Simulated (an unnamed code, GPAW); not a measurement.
## Energy-loss spectra of HfTeSe (model structure) at finite momentum

What would EELS show for HfTeSe (model structure) at finite q? The structure is a model built here, which may or may not match a known phase. The cell is first relaxed with the unnamed code.

Program: GPAW 26.7.0. Level of theory: DFT, LDA, plane-wave PAW (GPAW data sets), scalar-relativistic, RPA, finite momentum transfer. Results are calculated unless marked as measured.

**1. Starting point**

The cell holds 3 atoms: 1 Hf, 1 Te and 1 Se. Cell: a = 3.939 Å, b = 3.939 Å, c = 30.282 Å, α = 90.0°, β = 90.0°, γ = 120.0°. All S replaced by Se in a single layer of HfTeS. Vacuum lies along c. The height across the vacuum is the one that the program set for its solve, not the one typed.

Coordinates:

```cif
data_structure
_symmetry_space_group_name_H-M 'P 1'
_symmetry_Int_Tables_number 1
_cell_length_a 3.9386
_cell_length_b 3.9386
_cell_length_c 30.2824
_cell_angle_alpha 90.000
_cell_angle_beta 90.000
_cell_angle_gamma 120.000
_cell_volume 406.82
loop_
_atom_site_label
_atom_site_type_symbol
_atom_site_fract_x
_atom_site_fract_y
_atom_site_fract_z
_atom_site_occupancy
Hf1 Hf 0.33333 0.66667 0.30593 1
Te2 Te 0.00000 0.00000 0.36954 1
Se3 Se 0.66667 0.33333 0.26251 1
```

**2. Relaxation**

The structure was built or cut out here, so it is relaxed before any spectrum is computed.

This step: DFT, LDA, plane-wave PAW, default files, scalar-relativistic, relaxation (unnamed code).

input.yaml

```yaml
crystal:
  lattice:
    - [3.9386064228, 5.8e-09, 0.0]
    - [-1.9693032164, 3.4109332147, 0.0]
    - [0.0, 0.0, 19.13981469]
  atoms:
    - { symbol: Hf, position: [0.3333333333, 0.6666666667, 0.48404079] }
    - { symbol: Te, position: [0.0, 0.0, 0.58467219] }
    - { symbol: Se, position: [0.6666666667, 0.3333333333, 0.41532781] }
  periodic: [true, true, false]
kpoints:
  mp_grid: { grid: [7, 7, 1] }
scf:
  occupations: { method: fermi_dirac, width: 0.05 }
hamiltonian:
  xc: lda
output:
  forces: true
  stress: true
  write_density: true
  write_potential: true
  elf: true
  volumetric_format: npy
relax:
  f_tol: 0.02
  max_steps: 50
  cell: {}
```

On the command line:

```sh
dft run input.yaml --threads 1 --pin off --max-ram 4096MiB --backend cpu --events-out ev --progress --plain --runs-dir out
```

Numbers of over 12 decimals in the logs are rounded to 6 here.

What it wrote:

```text
[...]
F+E_penalty+E_count = -27690.32011605 eV   max|allowed force component| = 8.799e-3 eV/Å   (the final SCF, on the basis selected at the relaxed cell)
  cell:  # Å, volume = 369.7334 Å³
    - [3.754772, 5.516655027794066e-9, 0]
    - [-1.877386, 3.251728, 0]
    - [0, 0, 30.282440]
  atoms:
    - { symbol: Hf, position: [0.333333, 0.666667, 0.308402] }
    - { symbol: Te, position: [0, 0, 0.369642] }
    - { symbol: Se, position: [0.666667, 0.333333, 0.259935] }
[key lines of the parts left out:]
SCF converged after 7 iterations
Free energy (F): -27690.320116 eV
Fermi energy:    -5.031195 eV
P = ½ c Tr σ = 0.0349 N/m
```

It took 54 s on 1 thread of Arm Neoverse V2, shared host; peak memory 0.54 GiB.

With the open boundary the program solves in a cell lengthened to 30.3 Å along the normal; volumes below are of that cell.

Step by step:

| step | energy less that of the first step (eV) | largest force component (eV/Å) | volume (Å³) |
| --- | --- | --- | --- |
| 1 | 0.0000 | 1.2728 | 406.82 |
| 2 | -0.1101 | 1.3398 | 380.10 |
| 3 | -0.2045 | 0.3459 | 370.94 |
| 4 | -0.2128 | 0.0667 | 370.13 |
| 5 | -0.2133 | 0.0085 | 369.73 |
| 6* | -0.2118 | 0.0088 | 369.73 |

Relaxation steps marked * repeat the geometry before them on a plane-wave basis chosen anew for their cell, so energy and pressure can jump there.

Forces are held to the 6 operations that the run works with; a distortion that breaks them can't arise in this run.

```csv
cell as run,before,after,change
a (Å),3.939,3.755,-4.7 %
b (Å),3.939,3.755,-4.7 %
```

The atoms that moved most (Å, along periodic axes as changes of fractional coordinates times the final cell, across vacuum about the mean position):

| atom | dx | dy | dz | length |
| --- | --- | --- | --- | --- |
| Se3 | 0.000 | 0.000 | -0.078 | 0.078 |
| Hf1 | 0.000 | 0.000 | 0.075 | 0.075 |

The relaxed structure:

```cif
data_structure
_symmetry_space_group_name_H-M 'P 1'
_symmetry_Int_Tables_number 1
_cell_length_a 3.7548
_cell_length_b 3.7548
_cell_length_c 30.2824
_cell_angle_alpha 90.000
_cell_angle_beta 90.000
_cell_angle_gamma 120.000
_cell_volume 369.73
loop_
_atom_site_label
_atom_site_type_symbol
_atom_site_fract_x
_atom_site_fract_y
_atom_site_fract_z
_atom_site_occupancy
Hf1 Hf 0.33333 0.66667 0.30840 1
Te2 Te 0.00000 0.00000 0.36964 1
Se3 Se 0.66667 0.33333 0.25993 1
```

The relaxation ends with a largest force component of 0.0088 eV/Å.

**3. Ground state**

The self-consistent density comes first; it also tells whether there is a gap, which decides the occupations and the need for a Drude term.

This step: DFT, LDA, plane-wave PAW (GPAW data sets), scalar-relativistic, ground state (GPAW 26.7.0).

The cell differs from the one that the last finished run ended in (c 30.282 → 19.140 Å).

gs.py

```python
from ase import Atoms
from ase.dft.bandgap import bandgap
from gpaw import GPAW, PW, FermiDirac

atoms = Atoms(['Hf', 'Te', 'Se'],
              cell=[[3.754772144926, 0.000000005492, 0.000000000000],
                    [-1.877386077219, 3.251728060182, 0.000000000000],
                    [0.000000000000, 0.000000000000, 19.139814690000]],
              scaled_positions=[[0.333333333333, 0.666666666667, 0.489895662100],
                                [0.000000000000, 0.000000000000, 0.586787797300],
                                [0.666666666667, 0.333333333333, 0.413212202700]],
              pbc=[True, True, False])
atoms.calc = GPAW(mode=PW(500), xc='LDA', kpts={'size': (7, 7, 1), 'gamma': True},
                  occupations=FermiDirac(0.05), maxiter=150, txt='gs.txt')
print('energy (eV)', atoms.get_potential_energy())
print('Fermi level (eV)', atoms.calc.get_fermi_level())
print('valence electrons', atoms.calc.get_number_of_electrons())
print('gap (eV)', bandgap(atoms.calc, output=None)[0])
print('direct gap (eV)', bandgap(atoms.calc, direct=True, output=None)[0])
atoms.calc.write('gs.gpw')
```

On the command line:

```sh
OMP_NUM_THREADS=1 python gs.py
```

What it wrote:

```text
__  _  _
 | _ |_)|_||  |
 |__||  | ||/\| - 26.7.0

Versions:
  Python: 3.12.14
  ASE:    3.29.0
  Numpy:  2.5.5
  Scipy:  1.18.1
  Libxc:  7.0.0

Input parameters:
  mode=PW(ecut=500.0),
  kpts=MonkhorstPack(size=(7, 7, 1), gamma=True),
  maxiter=150,
  occupations=Occupations(name='fermi-dirac', width=0.05, fixmagmom=False),
  xc=XC(name='LDA')

Diagonalizing LCAO Hamiltonian
Converting LCAO to pw mode

       Te
[...]
|          0 |       -63.613 |     2.000 |
|        ... |               |           |
|          2 |       -32.429 |     2.000 |
|          3 |       -32.429 |     2.000 |
[...]
|         17 |         3.569 |     0.000 |
|         18 |         3.639 |     0.000 |

No gap
No difference between direct/indirect transitions
vacuum-level: 3.970  # V

--- standard output ---
energy (eV) -19.394357
Fermi level (eV) -1.068534
valence electrons 24.0
gap (eV) 0.0
direct gap (eV) 0.0
[key lines of the parts left out:]
Converged in 15 steps
Free energy:     -19.398423
dipole moment: (-9.272236, -13.240030, -0.001527)  # |e|*Ang
```

Numbers from this step:

```
energy       : -19.39 eV
Fermi energy : -1.069 eV
electrons    : 24
```

There are states at the Fermi level within the smearing, so the occupations stay smeared.

**4. Bands for the response**

At the fixed density, many empty bands are solved on the mesh of the response, since the spectrum sums over them.

This step: DFT, LDA, plane-wave PAW (GPAW data sets), scalar-relativistic, bands at fixed density (GPAW 26.7.0).

nscf.py

```python
from ase.dft.bandgap import bandgap
from gpaw import GPAW, FermiDirac

calc = GPAW('gs.gpw').fixed_density(kpts={'size': (24, 24, 1), 'gamma': True}, nbands=57, convergence={'bands': 51},
                                    occupations=FermiDirac(0.05), txt='nscf.txt')
print('gap (eV)', bandgap(calc, output=None)[0])
print('direct gap (eV)', bandgap(calc, direct=True, output=None)[0])
print('top band over the Fermi level (eV)', min(calc.get_eigenvalues(kpt=k)[50] for k in range(len(calc.get_ibz_k_points()))) - calc.get_fermi_level())
calc.write('full.gpw', mode='all')
```

On the command line:

```sh
OMP_NUM_THREADS=1 python nscf.py
```

What it wrote:

```text
Diagonalizing LCAO Hamiltonian
Converting LCAO to pw mode
convergence criteria:
- Maximum integral of absolute [eigenst]ate change: 4e-08 eV^2 / valence electron
maximum number of iterations: 150

SCF iterations
|iter     |      energy | eigst |  dens |
|iter:   1||             | +3.56 |       |
|iter:   2||             | +2.16 |       |
|iter:   3||             | +1.22 |       |
[...]
|iter:  14||             | -6.82 |       |
|iter:  15||             | -7.23 |       |
|iter:  16||             | -7.65c|       |
SCF steps: 16
  __  _  _
 | _ |_)|_||  |
 |__||  | ||/\| - 26.7.0

Versions:
  Python: 3.12.14
  ASE:    3.29.0
  Numpy:  2.5.5
  Scipy:  1.18.1
  Libxc:  7.0.0

Input parameters:
  mode=PW(ecut=500.0),
  convergence={'bands': 51},
  gpts=array([ 20,  20, 100]),
  kpts=MonkhorstPack(size=(24, 24, 1), gamma=True),
  maxiter=150,
  nbands=57,
  occupations=Occupations(name='fermi-dirac', width=0.05, fixmagmom=False),
  parallel={},
  xc=XC(name='LDA')

--- standard output ---
gap (eV) 0.0
direct gap (eV) 0.0
top band over the Fermi level (eV) 17.160881
```

**5. Loss at finite momentum**

The inverse dielectric function at finite momentum is what electrons and inelastic X-rays measure.

This step: DFT, LDA, plane-wave PAW (GPAW data sets), scalar-relativistic, RPA, finite momentum transfer (GPAW 26.7.0).

eels.py

```python
import numpy as np
from gpaw.response.df import DielectricFunction

df = DielectricFunction('full.gpw', frequencies={'type': 'nonlinear', 'domega0': 0.03, 'omega2': 8},
                        ecut=30,
                        eta=0.05,
                        nbands=51,
                        truncation='2D',
                        txt='df.txt')
for i, q_c in enumerate([[0.0416666667, 0.0416666667, 0.0000000000], [0.0833333333, 0.0833333333, 0.0000000000], [0.2083333333, 0.2083333333, 0.0000000000], [0.3333333333, 0.3333333333, 0.0000000000], [0.5000000000, 0.5000000000, 0.0000000000]]):
    df.get_eels_spectrum(xc='RPA', q_c=np.array(q_c), filename=f'eels_{i}.csv')
```

On the command line:

```sh
OMP_NUM_THREADS=1 python eels.py
```

What it wrote:

```text
Using integrator: PointIntegrator
NonLinearFrequencyDescriptor(from 0.000 to 81.948 eV, 522 points)
Nonperiodic BCs:  [False False  True]
Using integrator: PointIntegrator
NonLinearFrequencyDescriptor(from 0.000 to 81.948 eV, 522 points)
Nonperiodic BCs:  [False False  True]
Using integrator: PointIntegrator

Calculating chi0 body with:
    Ground state adapter containing:
    Number of spins: 1
    Number of kpoints: 576
    Number of irreducible kpoints: 61
    Number of completely occupied states: 10
    Number of partially occupied states: 13

    Linear response parametrization:
    q_c: [0.0416666667, 0.0416666667, 0.0]
    Number of frequency points: 522
    Planewave cutoff: 30.0
    Number of bands: 51
    Number of planewaves: 91
    Broadening (eta): 0.05

Integrating chi0 body.

Symmetries of q_c:
    Direct symmetries (Uq -> q): 1
    Indirect symmetries (TUq -> q): 1
In total 2 allowed symmetries.

300 groups of equivalent kpoints. 47.916667% reduction.

Integral kind: spectral function
```

Read-outs, printed or worked out from the files:

* centre of weight of the strongest loss peak in the window: 11.08 eV

The loss function −Im 1/ε(q,E) has structure finer than the step of the table below, so its rows give means over 1 eV, whole bins alone (the curve runs from 0 to 17.1 eV). Peaks (eV: height): q = 0.14 Å⁻¹ 2.3: 0.646, 10.3: 1.49; q = 0.28 Å⁻¹ 10.4: 0.697, 14.1: 1.01; q = 1.12 Å⁻¹ 16.0: 0.249; q = 1.67 Å⁻¹ 16.3: 0.173.

The momentum lies along (0.50, 0.87, 0.00); shown as far as the bands summed reach, 17 eV; for a sheet the height is as the program scales it. Table of loss function −Im 1/ε(q,E) by energy loss; means over each step:

| energy loss (eV) | q = 0.14 Å⁻¹ | q = 0.28 Å⁻¹ | q = 0.70 Å⁻¹ | q = 1.12 Å⁻¹ | q = 1.67 Å⁻¹ |
| --- | --- | --- | --- | --- | --- |
| 1 | 0.0650 | 0.0222 | 0.00549 | 0.00312 | 0.00183 |
| 2 | 0.326 | 0.0658 | 0.0220 | 0.0156 | 0.00676 |
| 3 | 0.306 | 0.159 | 0.0352 | 0.0188 | 0.0116 |
| 4 | 0.257 | 0.128 | 0.0510 | 0.0472 | 0.0231 |
| 5 | 0.256 | 0.117 | 0.0562 | 0.0437 | 0.0297 |
| 6 | 0.353 | 0.184 | 0.0781 | 0.0392 | 0.0500 |
| 7 | 0.515 | 0.207 | 0.0986 | 0.0502 | 0.0486 |
| 8 | 0.733 | 0.305 | 0.118 | 0.0631 | 0.0510 |
| 9 | 1.07 | 0.461 | 0.171 | 0.0891 | 0.0601 |
| 10 | 1.29 | 0.590 | 0.208 | 0.130 | 0.0648 |
| 11 | 1.17 | 0.652 | 0.207 | 0.138 | 0.0759 |
| 12 | 1.07 | 0.727 | 0.249 | 0.161 | 0.0889 |
| 13 | 0.947 | 0.732 | 0.266 | 0.182 | 0.0994 |
| 14 | 0.986 | 0.897 | 0.310 | 0.203 | 0.123 |
| 15 | 0.668 | 0.865 | 0.383 | 0.228 | 0.145 |
| 16 | 0.576 | 0.692 | 0.418 | 0.236 | 0.158 |

**6. What came out**

| Property | Result |
| --- | --- |
| centre of weight of the strongest loss peak in the window (loss at finite momentum, q = 0.14 per Å) | 11.1 eV |

In words: At q = 0.14 Å⁻¹ the loss function has distinct maxima near 9.4 eV, 10.3 eV, 11.1 eV and 12.3 eV. Heights and fine structure depend on the k-mesh and the broadening typed. Spin-orbit coupling is left out although heavy atoms are present. The window ends at 17 eV, and stronger loss can lie above it. 

[Machine, clock and banner lines and Python warnings are left out of the logs.]

[Logs are printed without paths, hosts, clocks, repeated set-up lines and the standing remarks that a program may print on its own settings, such as how far it seeks lower states.]

[Hosts, paths, dates, database ids (printed as entryN), source tags and the programs' standing remarks are cut or masked in the printed files.]
